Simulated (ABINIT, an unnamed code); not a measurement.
## Re (Rhenium): vibrational entropy S against temperature, fitted and tested on a withheld row

System: Re (Rhenium), 2 Re in the cell, space group P6_3/mmc. Cell as run: a = 2.774, b = 2.774, c = 4.488 Å, angles 90.0, 90.0, 120.0°, 2 atoms.

Method: DFT PBE, scalar-relativistic, plane waves, PseudoDojo norm-conserving pseudopotentials (ABINIT 10.8.3). Settings shared by all rows: cutoff 30 Ha, 12×12×6 k-mesh, nonlocal form Legendre, Gaussian occupations, smearing width 0.01 Ha, 3×3×2 q-mesh, DOS mesh 19×19×10. The base run prints -0.33 GPa, mostly the error of a finite basis; the relaxation, with a smoothed and higher cutoff, had brought the cell to rest. These are harmonic frequencies at zero temperature: anharmonic shifts and linewidths and thermal expansion are left out. Spin-orbit coupling is left out, which can matter for the heavy elements here. Electron-phonon sums were run after this but are left out, since no second program bore their λ out within 30 %; a λ that a log prints is not taken as a result. The q mesh stands for a supercell only 8.3 Å across, so branches between the solved wavevectors are rough. The cutoff lies under the value recommended for these files.

Harmonic thermodynamic functions per atom, summed over the density of states scaled to three modes an atom; melting is ignored.

Results; the value marked ? is withheld:

| temperature (K) | vibrational entropy S (J/mol-atom/K) |
| --- | --- |
| 0 | 0.00 |
| 50 | 3.63 |
| 100 | 13.30 |
| 200 | 27.93 |
| 300 | 37.50 |
| 400 | 44.48 |
| 500 | 49.95 |
| 600 | 54.45 |
| 700 | ? |
| 800 | 61.58 |
| 900 | 64.50 |
| 1000 | 67.12 |

Q: What vibrational entropy S should the row at temperature = 700 K hold? Fit a suitable law to the other rows.

**Law.** At high temperature the harmonic entropy is S = 3R [ln(T/θ₀) + 1] + b/T², with kθ₀ the geometric mean of ħω, so S − 3R ln T is a straight line in 1/T² (3R = 24.943 J/(mol K), T in K). Only rows from 300 K up are used. In symbols, S − 3R ln T = c0 + c1 (10⁴/T²), with vibrational entropy S in J/mol-atom/K.

**Fit.** Least squares on 7 rows: the means are 0.0399084 for 10⁴/T² and -105.061 for S − 3R ln T; the sums about the means are Sxx = 0.00797109 and Sxy = 0.0324336. So c1 = Sxy/Sxx = 4.0689 and c0 = -105.061 − c1 × 0.0399084 = -105.224.

| temperature (K) | 10⁴/T² | S − 3R ln T | computed | fit | computed − fit |
| --- | --- | --- | --- | --- | --- |
| 300 | 0.11111 | -104.7717 | 37.50 | 37.500 | 0.000 |
| 400 | 0.0625 | -104.9675 | 44.48 | 44.478 | 0.002 |
| 500 | 0.04 | -105.0635 | 49.95 | 49.952 | -0.002 |
| 600 | 0.027778 | -105.1112 | 54.45 | 54.450 | 0.000 |
| 800 | 0.015625 | -105.1569 | 61.58 | 61.577 | 0.003 |
| 900 | 0.012346 | -105.1749 | 64.50 | 64.501 | -0.001 |
| 1000 | 0.01 | -105.1829 | 67.12 | 67.120 | 0.000 |

The intercept is 3R (1 − ln θ₀), so θ₀ = exp(1 − c0/3R) = 185 K, or 128 cm⁻¹.

**Prediction.** At temperature = 700 K, 10⁴/T² = 0.020408, the fit gives S − 3R ln T = -105.1410, so the law predicts 58.265 J/mol-atom/K. The computed value is 58.26 J/mol-atom/K, within one unit of its last digit of the prediction. The row lies between fitted rows, so this is an interpolation.

Measured cost of this study's runs, whether or not they are used above (ABINIT, PBE, Re, 2 atoms, k-mesh 12×12×6, cutoff 30 Ha), on shared hosts:

| run | q-mesh | hardware | wall time |
| --- | --- | --- | --- |
| single point | – | 16 MPI ranks of Arm Neoverse V1 | 9.9 s |
| phonons by linear response | 3×3×2 | 16 MPI ranks of Arm Neoverse V1 | 15 min |
| phonon density of states | 3×3×2 | 1 thread of Arm Neoverse V1 | 0.63 s |

Each time is that of one step. Some steps read the files of earlier runs, which need not all be listed here.

[Hosts, paths, dates, database ids (printed as entryN), source tags and the programs' standing remarks are cut or masked in the printed files.]
